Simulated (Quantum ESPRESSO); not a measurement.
## SrO: pressure against volume, fitted and tested on a withheld row

The database entry behind the starting cell differs from later determinations by our own check (about 0.5 % short), so it need not match the best structure at ambient conditions.

System: SrO, 1 Sr and 1 O in the cell, space group Fm-3m. From the study “SrO (Fm-3m): phonon frequency against volume, with a fit”.

Method: DFT LDA, scalar-relativistic, plane waves, GBRV ultrasoft pseudopotentials (Quantum ESPRESSO 7.5). Settings shared by all rows: cutoff 55 Ry, 8×8×8 k-mesh, fixed occupations, SCF threshold 1.00e-12 Ry.

Each row is one run; the cell is scaled evenly and the fractional positions agree within 0.0002.

The table, with one value held back (times on 4 MPI ranks of Intel Xeon Platinum 8488C (Sapphire Rapids), shared host):

| volume (Å³/atom) | pressure (GPa) | time |
| --- | --- | --- |
| 15.284 | 7.34 | 11 s |
| 15.771 | ? | 11 s |
| 16.259 | -0.10 | 14 s |
| 16.747 | -2.99 | 9.8 s |
| 17.235 | -5.43 | 11 s |

**Question.** What pressure should the row at volume = 15.771 Å³/atom hold? Fit a suitable law to the other rows.

**Law.** The bulk modulus is B = −dP/d ln V, and it changes with volume, so the pressure is fitted as a parabola in u = ln(V/16.259). In symbols, P = c0 + c1 u + c2 u², with pressure in GPa.

**Fit.** Least squares on 4 rows gives c0 = -0.092243, c1 = -105.406 and c2 = 238.664.

| volume (Å³/atom) | u | computed | fit | computed − fit |
| --- | --- | --- | --- | --- |
| 15.284 | -0.06184 | 7.34 | 7.339 | 0.001 |
| 16.259 | 0 | -0.10 | -0.092 | -0.008 |
| 16.747 | 0.029573 | -2.99 | -3.001 | 0.011 |
| 17.235 | 0.058296 | -5.43 | -5.426 | -0.004 |

At V = 16.259, where u = 0, the slope gives B = −dP/d ln V = 105 GPa. The fit crosses zero pressure at u = -8.7e-4, V = 16.24 Å³/atom.

**Prediction.** At volume = 15.771 Å³/atom, u = -0.030474, so the law predicts 3.342 GPa. The computed value is 3.31 GPa, 0.032 below the prediction (0.9 % of it). The row lies between fitted rows, so this is an interpolation.

[Hosts, paths, dates, database ids (printed as entryN), source tags and the programs' standing remarks are cut or masked in the printed files.]
